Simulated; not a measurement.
## Cost against accuracy in the optics of ZrAsPb (model structure)

How far do the settings move the optical read-outs of ZrAsPb (model structure)? The cell was made here by substitution or stacking, whether or not such a phase is known. It was built so: All Ge replaced by Pb and Sb replaced by As in the P4/nmm structure of ZrGeSb.

Calculated with an electronic-structure code; DFT, PBE, plane-wave PAW, default files, scalar-relativistic, independent-particle optical response without local fields.

## (1) Starting point

Symmetry: P4/nmm, No. 129, tetragonal system. Conventional cell: a = 3.869 Å, b = 3.869 Å, c = 8.824 Å, α = 90.00°, β = 90.00°, γ = 90.00°. Nearest to Pb lie 4 Pb at 2.74 Å and 4 Zr at 2.93 Å. Zr has 4 Pb at 2.93 Å and 5 As at 3.00 to 3.20 Å nearest. As has 5 Zr at 3.00 to 3.20 Å nearest. All Ge replaced by Pb and Sb replaced by As in the P4/nmm structure of ZrGeSb. Farther neighbours are not listed.

## (2) Relaxation

Spectra hang on bond lengths, so the cell is first brought to its minimum.

This step: DFT, PBE, plane-wave PAW, default files, scalar-relativistic, relaxation.

File input.yaml:

```yaml
crystal:
  lattice:
    - [3.86917905, 0.0, 0.0]
    - [0.0, 3.86917905, 0.0]
    - [0.0, 0.0, 8.82358829]
  atoms:
    - { symbol: Pb, position: [0.0, 0.0, 0.0] }
    - { symbol: Pb, position: [0.5, 0.5, 0.0] }
    - { symbol: Zr, position: [0.0, 0.5, 0.75058929] }
    - { symbol: Zr, position: [0.5, 0.0, 0.24941071] }
    - { symbol: As, position: [0.0, 0.5, 0.38832534] }
    - { symbol: As, position: [0.5, 0.0, 0.61167466] }
kpoints:
  mp_grid: { grid: [6, 6, 3] }
scf:
  occupations: { method: fermi_dirac, width: 0.05 }
hamiltonian:
  xc: pbe
  pseudopotentials: { kind: paw }
output:
  forces: true
  stress: true
relax:
  f_tol: 0.02
  max_steps: 50
  cell: {}
```

Command:

```console
dft run input.yaml --threads 2 --pin off --max-ram 5120MiB --backend cpu --events-out ev --progress --plain --runs-dir out
```

Numbers of over 12 decimals in the logs are rounded to 6 here.

The program printed:

```text
Engine: dft, aarch64-unknown-linux-gnu
Pseudopotentials: kind: paw
Pseudopotential: Pb, paw, valence charge 14, recommended cutoff 420 eV (normal), Pb.paw
Pseudopotential: Zr, paw, valence charge 12, recommended cutoff 420 eV (normal), Zr.paw
Pseudopotential: As, paw, valence charge 15, recommended cutoff 420 eV (normal), As.paw
Functional definition: PBE
  parameter kappa = 0.804
[...]
cell:  # Å, volume = 144.1733 Å³
    - [4.114996, 0, 0.0]
    - [0, 4.114996, 0.0]
    - [0.0, 0.0, 8.514241]
  atoms:
    - { symbol: Pb, position: [0, 0, -5.201726379342776e-19] }
    - { symbol: Pb, position: [0.5, 0.5, -5.201726379342778e-19] }
    - { symbol: Zr, position: [0, 0.5, 0.659970] }
    - { symbol: Zr, position: [0.5, 0, 0.340030] }
    - { symbol: As, position: [0, 0.5, 0.350498] }
    - { symbol: As, position: [0.5, 0, 0.649502] }
[key lines of the parts left out:]
SCF converged after 6 iterations
Free energy (F): -41894.753318 eV
Fermi energy:    12.662861 eV
P = ⅓ Tr σ = 0.0087 GPa (0.087 kbar)
```

The job ended after 47 s (2 threads of Arm Neoverse V2, shared host; peak memory 0.51 GiB; 92 s of CPU time).

Step by step:

```tsv
step	energy less that of the first step (eV)	largest force component (eV/Å)	pressure (GPa)	volume (Å³)
1	0.0000	4.4784	10.45	132.09
2	-1.5010	1.9099	2.59	137.95
3	-2.1238	0.6586	2.29	137.11
4	-2.2187	0.3605	0.87	139.51
5	-2.2642	0.0647	0.75	140.76
6	-2.2829	0.1348	-0.22	142.76
7	-2.3423	0.0405	-1.37	146.11
8	-2.3423	0.2339	-0.36	143.82
9	-2.3594	0.0399	-0.30	144.27
10	-2.3620	0.0574	0.10	143.63
11	-2.3628	0.0167	0.14	143.88
12	-2.3629	0.0036	-0.01	144.17
13*	-2.3658	0.0037	0.01	144.17
```

Relaxation steps marked * repeat the geometry before them on a plane-wave basis chosen anew for their cell, so energy and pressure can jump there. Relaxation step 8 was tried and not accepted.

Forces are held to the 16 operations that the run works with; a distortion that breaks them can't arise in this run.

```tsv
conventional cell, symmetrised	before	after	change
a (Å)	3.869	4.115	+6.4 %
b (Å)	3.869	4.115	+6.4 %
c (Å)	8.824	8.514	-3.5 %
volume (Å³/atom)	22.02	24.03	+9.1 %
```

The atoms that moved most (Å, as changes of fractional coordinates times the final cell):

```tsv
atom	dx	dy	dz	length
Zr4	0.000	0.000	0.772	0.772
Zr3	0.000	0.000	-0.772	0.772
As6	0.000	0.000	0.322	0.322
As5	0.000	0.000	-0.322	0.322
```

Final coordinates:

```xyz
6
Lattice="4.1150 0.0000 0.0000 0.0000 4.1150 0.0000 0.0000 0.0000 8.5142" Properties=species:S:1:pos:R:3 pbc="T T T"
Pb    0.0000    0.0000    0.0000
Pb    2.0575    2.0575    0.0000
Zr    0.0000    2.0575    5.6191
Zr    2.0575    0.0000    2.8951
As    0.0000    2.0575    2.9842
As    2.0575    0.0000    5.5300
```

The relaxation ends with a largest force component of 0.0037 eV/Å and a pressure of 0.01 GPa.

## (3) Spectrum

The spectrum is a sum over vertical transitions between filled and empty bands at the fixed density, so many empty bands are needed.

This step: DFT, PBE, plane-wave PAW, default files, scalar-relativistic, independent-particle optical response without local fields.

File input.yaml:

```yaml
crystal:
  lattice:
    - [4.1149962665, 0.0, 0.0]
    - [0.0, 4.1149962665, 0.0]
    - [0.0, 0.0, 8.5142413807]
  atoms:
    - { symbol: Pb, position: [0.0, 0.0, 0.0] }
    - { symbol: Pb, position: [0.5, 0.5, 0.0] }
    - { symbol: Zr, position: [0.0, 0.5, 0.6599702424] }
    - { symbol: Zr, position: [0.5, 0.0, 0.3400297576] }
    - { symbol: As, position: [0.0, 0.5, 0.3504979876] }
    - { symbol: As, position: [0.5, 0.0, 0.6495020124] }
kpoints:
  mp_grid: { grid: [7, 7, 4] }
scf:
  occupations: { method: fermi_dirac, width: 0.1 }
hamiltonian:
  xc: pbe
  pseudopotentials: { kind: paw }
output:
  optics:
    e_range: [0, 25]
    de: 0.05
    sigma: 0.2
    drude_damping: 0.2
    nscf_kmesh: { grid: [8, 8, 4] }
    bands: auto
```

The program printed:

```text
[...]
Crystal: 6 atoms, lattice volume = 144.173 Å³
Basis set: ecut = 420 eV, 2805 PW (Γ)
Bands: 50, of which v1, the nominal top of the filled ones, is band 41 counted from 1 (40 counted from 0)
[...]
k-points: 30 of 196
[...]
SCF 1 converged in 11 iterations: F = -41894.721939 eV  dr2 = 1.82e-12
[...]
SCF converged after 11 iterations
Free energy (F): -41894.721939 eV
[...]
Fermi energy:    12.582393 eV
[...]
(head of the table of spectra)
# intraband_term = drude
# n_periodic_directions = 3
# eps1_interband_at_0(xx yy zz xy xz yz) = 173.114819 173.114819 196.481764 0.000000 0.000000 0.000000
# eps1_interband_at_0_completed(xx yy zz) = 173.136184 173.136184 196.502619
# k_sum = mesh_cells
# eps2_relative_error = 0.0016
# drude_weight_relative_error = 0.0096
# eps1_interband_at_0_relative_error = 0.0122
# f_sum_interband_n_eff(xx yy zz) = 66.104984 66.104984 65.219070
# f_sum_interband_n_eff_momentum_only(xx yy zz) = 42.945675 42.945675 41.476212
# fermi_ev = 12.573137
# fermi_mp_grid = 8 8 4
# fermi_mp_shift = 0 0 0
# occupation_method = fermi_dirac
# smearing_width_ev = 1e-1
# drude_damping_ev = 2e-1
# drude_plasma_energy_squared_ev2(xx yy zz xy xz yz) = 29.651044 29.651044 40.758384 0.000000 0.000000 0.000000
# drude_plasma_energy_ev(xx yy zz) = 5.445277 5.445277 6.384229
# f_sum_intraband_n_eff(xx yy zz) = 3.100347 3.100347 4.261743
# f_sum_n_eff(xx yy zz) = 69.205331 69.205331 69.480812 of n_electrons = 82.000000
```

Wall time 6.5 min (2 threads); peak memory 3.3 GiB; 11 min of CPU time.

Read-outs, printed or worked out from the files:

- main peak of the optical conductivity above 1 eV, first axis: 2.941 eV
- centre of weight of the strongest loss peak in the window: 15.00 eV
- Drude plasma energy, first axis: 5.445 eV
- bands summed: 187
- spectra valid up to: 45.97 eV
- program's estimate of the k-sum error in Im epsilon: 0.16 %
- electrons in the f-sum: 69.21

The Im ε has structure finer than the step of the table below, so its rows give means over 0.5 eV, whole bins alone (the curve runs from 0.3 to 25 eV). Peaks (eV: height): E ∥ x or y 1.90: 30.6.

Table of Im ε by photon energy; means over each step:

```tsv
photon energy (eV)	E ∥ x or y	E ∥ z
1.0	39.9	39.8
1.5	25.7	24.1
2.0	29.1	16.5
2.5	24.8	14.8
3.0	20.6	13.3
3.5	14.7	11.9
4.0	10.6	11.4
4.5	9.10	8.96
5.0	7.13	7.02
5.5	5.47	6.03
6.0	5.10	5.54
6.5	4.66	4.54
7.0	3.01	3.14
7.5	1.99	2.22
8.0	1.94	2.27
8.5	2.00	2.14
9.0	1.59	1.90
9.5	1.34	1.78
10.0	1.24	1.64
10.5	1.33	1.61
11.0	1.22	1.68
11.5	1.05	1.55
12.0	0.974	1.37
12.5	0.881	1.02
13.0	0.626	0.916
13.5	0.475	0.726
14.0	0.379	0.526
14.5	0.308	0.362
15.0	0.275	0.290
15.5	0.239	0.239
16.0	0.245	0.231
16.5	0.249	0.249
17.0	0.293	0.310
17.5	0.327	0.367
18.0	0.319	0.337
18.5	0.361	0.297
19.0	0.335	0.272
19.5	0.304	0.258
20.0	0.299	0.260
20.5	0.317	0.357
21.0	0.349	0.457
21.5	0.298	0.235
22.0	0.251	0.210
22.5	0.250	0.213
23.0	0.231	0.206
23.5	0.232	0.220
24.0	0.265	0.260
24.5	0.243	0.262
```

## (4) Carrier damping, 0.5 eV

The carriers' scattering rate is a typed number in the Drude term.

Changes to input.yaml since step 3:

```diff
@@ -24,3 +24,3 @@
     sigma: 0.2
-    drude_damping: 0.2
+    drude_damping: 0.5
     nscf_kmesh: { grid: [8, 8, 4] }
```

The program printed:

```text
[...]
Crystal: 6 atoms, lattice volume = 144.173 Å³
Basis set: ecut = 420 eV, 2805 PW (Γ)
Bands: 50, of which v1, the nominal top of the filled ones, is band 41 counted from 1 (40 counted from 0)
[...]
k-points: 30 of 196
[...]
SCF 1 converged in 11 iterations: F = -41894.721939 eV  dr2 = 1.82e-12
[...]
SCF converged after 11 iterations
Free energy (F): -41894.721939 eV
[...]
Fermi energy:    12.582393 eV
[...]
(head of the table of spectra)
# intraband_term = drude
# n_periodic_directions = 3
[...]
# eps1_interband_at_0_completed(xx yy zz) = 173.136368 173.136368 196.502789
# k_sum = mesh_cells
# eps2_relative_error = 0.0016
# drude_weight_relative_error = 0.0096
# eps1_interband_at_0_relative_error = 0.0122
# f_sum_interband_n_eff(xx yy zz) = 66.104984 66.104984 65.219070
# f_sum_interband_n_eff_momentum_only(xx yy zz) = 42.945675 42.945675 41.476212
# fermi_ev = 12.573137
# fermi_mp_grid = 8 8 4
# fermi_mp_shift = 0 0 0
# occupation_method = fermi_dirac
# smearing_width_ev = 1e-1
# drude_damping_ev = 5e-1
[...]
# drude_plasma_energy_ev(xx yy zz) = 5.445277 5.445277 6.384229
# f_sum_intraband_n_eff(xx yy zz) = 3.100347 3.100347 4.261743
# f_sum_n_eff(xx yy zz) = 69.205331 69.205331 69.480812 of n_electrons = 82.000000
```

Run time: 7.9 min. Hardware: 2 threads; peak memory 3.3 GiB.

Read-outs, printed or worked out from the files:

| Item | Value |
| --- | --- |
| main peak of the optical conductivity above 1 eV, first axis | 2.932 eV |

The Im ε, E ∥ x or y has structure finer than the step of the table below, so its rows give means over 1 eV, whole bins alone (the curve runs from 0.3 to 25 eV). Peaks (eV: height): base run 1.9: 30.6; carrier damping, 0.5 eV 1.9: 31.7.

The runs together, line E ∥ x or y. The Im ε, E ∥ x or y by photon energy; means over each step:

```tsv
photon energy (eV)	base run	carrier damping, 0.5 eV
1	43.5	51.3
2	27.4	28.5
3	20.3	20.6
4	10.9	11.1
5	7.20	7.27
6	5.17	5.21
7	3.08	3.11
8	1.93	1.95
9	1.63	1.64
10	1.26	1.27
11	1.23	1.24
12	0.974	0.979
13	0.641	0.645
14	0.383	0.387
15	0.273	0.276
16	0.241	0.244
17	0.292	0.294
18	0.330	0.331
19	0.336	0.338
20	0.301	0.302
21	0.339	0.339
22	0.256	0.257
23	0.234	0.235
24	0.255	0.255
```

The conductivity's main peak above 1 eV goes from 2.94 to 2.93 eV, the Drude plasma energy along the first axis stays at 5.45 eV and the centre of weight of the strongest loss peak stays at 15.0 eV, at about the same cost.

## (5) Sum at the mesh points, shifted, 8×8×4

How good is the plain sum over mesh points?

Changes to input.yaml since step 4:

```diff
@@ -24,4 +24,5 @@
     sigma: 0.2
-    drude_damping: 0.5
-    nscf_kmesh: { grid: [8, 8, 4] }
+    drude_damping: 0.2
+    nscf_kmesh: { grid: [8, 8, 4], shift: [0.5, 0.5, 0.5] }
+    kdotp_interpolation: "off"
     bands: auto
```

The program printed:

```text
[...]
Crystal: 6 atoms, lattice volume = 144.173 Å³
Basis set: ecut = 420 eV, 2805 PW (Γ)
Bands: 50, of which v1, the nominal top of the filled ones, is band 41 counted from 1 (40 counted from 0)
[...]
k-points: 30 of 196
[...]
SCF 1 converged in 11 iterations: F = -41894.721939 eV  dr2 = 1.82e-12
[...]
SCF converged after 11 iterations
Free energy (F): -41894.721939 eV
[...]
Fermi energy:    12.582393 eV
[...]
(head of the table of spectra)
# intraband_term = drude
# n_periodic_directions = 3
[...]
# eps1_interband_at_0_completed(xx yy zz) = 140.250794 140.250794 114.135391
# k_sum = mesh_points (output.optics.kdotp_interpolation: off)
# f_sum_interband_n_eff(xx yy zz) = 65.120694 65.120694 64.054162
# f_sum_interband_n_eff_momentum_only(xx yy zz) = 42.558090 42.558090 41.031497
# fermi_ev = 12.555567
# fermi_mp_grid = 8 8 4
# fermi_mp_shift = 1 1 1
# occupation_method = fermi_dirac
# smearing_width_ev = 1e-1
# intraband_participation_number = 160.790539 of 256 mesh points
# drude_damping_ev = 2e-1
[...]
# drude_plasma_energy_ev(xx yy zz) = 4.343079 4.343079 7.030425
# intraband_mesh_error_estimate(xx yy zz lowest highest) = -0.331412 -0.331412 +0.177562 -0.331412 +0.177562
# f_sum_intraband_n_eff(xx yy zz) = 1.972267 1.972267 5.168129
# f_sum_n_eff(xx yy zz) = 67.092961 67.092961 69.222291 of n_electrons = 82.000000
# n_bands = 182
```

Run time: 47 s. Hardware: 2 threads; peak memory 0.8 GiB; 91 s of CPU time.

This step gave:

```
centre of weight of the strongest loss peak in the window : 14.79 eV
Drude plasma energy, first axis                           : 4.343 eV
bands summed                                              : 182
spectra valid up to                                       : 44.94 eV
electrons in the f-sum                                    : 67.09
```

The sum runs over mesh points 0.19 Å⁻¹ apart with no interpolation, so peaks are partly noise of the mesh, and the Drude plasma energy, a sum over the Fermi surface, isn't converged.

The Im ε, E ∥ x or y has structure finer than the step of the table below, so its rows give means over 1 eV, whole bins alone (the curve runs from 0.3 to 25 eV). Peaks (eV: height): base run 1.9: 30.6; sum at the mesh points, shifted, 8×8×4 1.9: 30.5.

The runs together, line E ∥ x or y. Im ε, E ∥ x or y against photon energy; means over each step:

```tsv
photon energy (eV)	base run	sum at the mesh points, shifted, 8×8×4
1	43.5	38.6
2	27.4	25.5
3	20.3	20.6
4	10.9	10.7
5	7.20	7.22
6	5.17	5.13
7	3.08	3.16
8	1.93	1.92
9	1.63	1.59
10	1.26	1.30
11	1.23	1.18
12	0.974	1.04
13	0.641	0.622
14	0.383	0.377
15	0.273	0.272
16	0.241	0.246
17	0.292	0.299
18	0.330	0.324
19	0.336	0.342
20	0.301	0.311
21	0.339	0.324
22	0.256	0.258
23	0.234	0.234
24	0.255	0.255
```

The Drude plasma energy along the first axis goes from 5.45 to 4.34 eV and the centre of weight of the strongest loss peak goes from 15.0 to 14.8 eV, in 12 % of the base run's time.

## (6) Denser mesh, 11×11×6

The spectrum is a sum over the zone, so the mesh is the first thing to converge.

Changes to input.yaml since step 5:

```diff
@@ -25,4 +25,3 @@
     drude_damping: 0.2
-    nscf_kmesh: { grid: [8, 8, 4], shift: [0.5, 0.5, 0.5] }
-    kdotp_interpolation: "off"
+    nscf_kmesh: { grid: [11, 11, 6] }
     bands: auto
```

The program printed:

```text
[...]
Crystal: 6 atoms, lattice volume = 144.173 Å³
Basis set: ecut = 420 eV, 2805 PW (Γ)
Bands: 50, of which v1, the nominal top of the filled ones, is band 41 counted from 1 (40 counted from 0)
[...]
k-points: 30 of 196
[...]
SCF 1 converged in 11 iterations: F = -41894.721939 eV  dr2 = 1.82e-12
[...]
SCF converged after 11 iterations
Free energy (F): -41894.721939 eV
[...]
Fermi energy:    12.582393 eV
[...]
(head of the table of spectra)
# intraband_term = drude
# n_periodic_directions = 3
[...]
# eps1_interband_at_0_completed(xx yy zz) = 173.157828 173.157828 196.475904
# k_sum = mesh_cells
# eps2_relative_error = 0.0008
# drude_weight_relative_error = 0.0025
# eps1_interband_at_0_relative_error = 0.0043
# f_sum_interband_n_eff(xx yy zz) = 65.859073 65.859073 64.953986
# f_sum_interband_n_eff_momentum_only(xx yy zz) = 42.913469 42.913469 41.518718
# fermi_ev = 12.573121
# fermi_mp_grid = 11 11 6
# fermi_mp_shift = 0 0 0
# occupation_method = fermi_dirac
# smearing_width_ev = 1e-1
# drude_damping_ev = 2e-1
[...]
# drude_plasma_energy_ev(xx yy zz) = 5.442316 5.442316 6.383177
# f_sum_intraband_n_eff(xx yy zz) = 3.096975 3.096975 4.260338
# f_sum_n_eff(xx yy zz) = 68.956048 68.956048 69.214324 of n_electrons = 82.000000
```

Run time: 17 min. Hardware: 2 threads; peak memory 3.4 GiB; 28 min of CPU time.

Numbers from this step:

* main peak of the optical conductivity above 1 eV, first axis: 2.942 eV
* centre of weight of the strongest loss peak in the window: 15.00 eV
* Drude plasma energy, first axis: 5.442 eV
* bands summed: 185
* spectra valid up to: 45.39 eV
* program's estimate of the k-sum error in Im epsilon: 0.08 %
* electrons in the f-sum: 68.96

The Im ε, E ∥ x or y has structure finer than the step of the table below, so its rows give means over 1 eV, whole bins alone (the curve runs from 0.3 to 25 eV). Peaks (eV: height): base run 1.9: 30.6; denser mesh, 11×11×6 1.9: 30.6.

The runs together, line E ∥ x or y. Table of Im ε, E ∥ x or y by photon energy; means over each step:

```tsv
photon energy (eV)	base run	denser mesh, 11×11×6
1	43.5	43.6
2	27.4	27.4
3	20.3	20.3
4	10.9	10.9
5	7.20	7.20
6	5.17	5.17
7	3.08	3.08
8	1.93	1.93
9	1.63	1.63
10	1.26	1.26
11	1.23	1.23
12	0.974	0.974
13	0.641	0.641
14	0.383	0.383
15	0.273	0.273
16	0.241	0.241
17	0.292	0.292
18	0.330	0.329
19	0.336	0.336
20	0.301	0.301
21	0.339	0.338
22	0.256	0.256
23	0.234	0.234
24	0.255	0.255
```

The conductivity's main peak above 1 eV stays at 2.94 eV, the Drude plasma energy along the first axis hardly moves (5.445 to 5.442 eV) and the centre of weight of the strongest loss peak stays at 15.0 eV, at 2.5 times the base run's time.

## (7) Sum at the mesh points, 8×8×4

Without k·p interpolation the sum runs over the mesh points alone, as most programs do it; it is cheaper and noisier.

Changes to input.yaml since step 6:

```diff
@@ -25,3 +25,4 @@
     drude_damping: 0.2
-    nscf_kmesh: { grid: [11, 11, 6] }
+    nscf_kmesh: { grid: [8, 8, 4] }
+    kdotp_interpolation: "off"
     bands: auto
```

The program printed:

```text
[...]
Crystal: 6 atoms, lattice volume = 144.173 Å³
Basis set: ecut = 420 eV, 2805 PW (Γ)
Bands: 50, of which v1, the nominal top of the filled ones, is band 41 counted from 1 (40 counted from 0)
[...]
k-points: 30 of 196
[...]
SCF 1 converged in 11 iterations: F = -41894.721939 eV  dr2 = 1.82e-12
[...]
SCF converged after 11 iterations
Free energy (F): -41894.721939 eV
[...]
Fermi energy:    12.582393 eV
[...]
(head of the table of spectra)
# intraband_term = drude
# n_periodic_directions = 3
[...]
# eps1_interband_at_0_completed(xx yy zz) = 140.163494 140.163494 235.959306
# k_sum = mesh_points (output.optics.kdotp_interpolation: off)
# f_sum_interband_n_eff(xx yy zz) = 66.199986 66.199986 65.540901
# f_sum_interband_n_eff_momentum_only(xx yy zz) = 43.110541 43.110541 41.972634
# fermi_ev = 12.587741
# fermi_mp_grid = 8 8 4
# fermi_mp_shift = 0 0 0
# occupation_method = fermi_dirac
# smearing_width_ev = 1e-1
# intraband_participation_number = 105.423103 of 256 mesh points
# drude_damping_ev = 2e-1
[...]
# drude_plasma_energy_ev(xx yy zz) = 4.489215 4.489215 5.355759
[...]
# f_sum_intraband_n_eff(xx yy zz) = 2.107226 2.107226 2.999248
# f_sum_n_eff(xx yy zz) = 68.307211 68.307211 68.540149 of n_electrons = 82.000000
# n_bands = 187
```

Wall time 77 s (2 threads); peak memory 1.4 GiB.

Numbers from this step:

```
centre of weight of the strongest loss peak in the window : 14.97 eV
Drude plasma energy, first axis                           : 4.489 eV
bands summed                                              : 187
spectra valid up to                                       : 46.00 eV
electrons in the f-sum                                    : 68.31
```

The sum runs over mesh points 0.19 Å⁻¹ apart with no interpolation, so peaks are partly noise of the mesh, and the Drude plasma energy, a sum over the Fermi surface, isn't converged.

The Im ε, E ∥ x or y has structure finer than the step of the table below, so its rows give means over 1 eV, whole bins alone (the curve runs from 0.3 to 25 eV). Peaks (eV: height): base run 1.9: 30.6; sum at the mesh points, 8×8×4 1.9: 33.2.

The runs together, line E ∥ x or y. The Im ε, E ∥ x or y by photon energy; means over each step:

```tsv
photon energy (eV)	base run	sum at the mesh points, 8×8×4
1	43.5	43.9
2	27.4	28.2
3	20.3	19.5
4	10.9	11.3
5	7.20	7.18
6	5.17	4.98
7	3.08	3.13
8	1.93	1.90
9	1.63	1.67
10	1.26	1.27
11	1.23	1.25
12	0.974	0.968
13	0.641	0.627
14	0.383	0.402
15	0.273	0.270
16	0.241	0.233
17	0.292	0.293
18	0.330	0.327
19	0.336	0.329
20	0.301	0.303
21	0.339	0.328
22	0.256	0.273
23	0.234	0.224
24	0.255	0.261
```

The Drude plasma energy along the first axis goes from 5.45 to 4.49 eV and the centre of weight of the strongest loss peak stays at 15.0 eV, in 20 % of the base run's time.

(Continued in part 2 of 2.)

[Logs are printed without paths, hosts, clocks, repeated set-up lines and the standing remarks that a program may print on its own settings, such as how far it seeks lower states.]

[Hosts, paths, dates, database ids (printed as entryN), source tags and the programs' standing remarks are cut or masked in the printed files.]
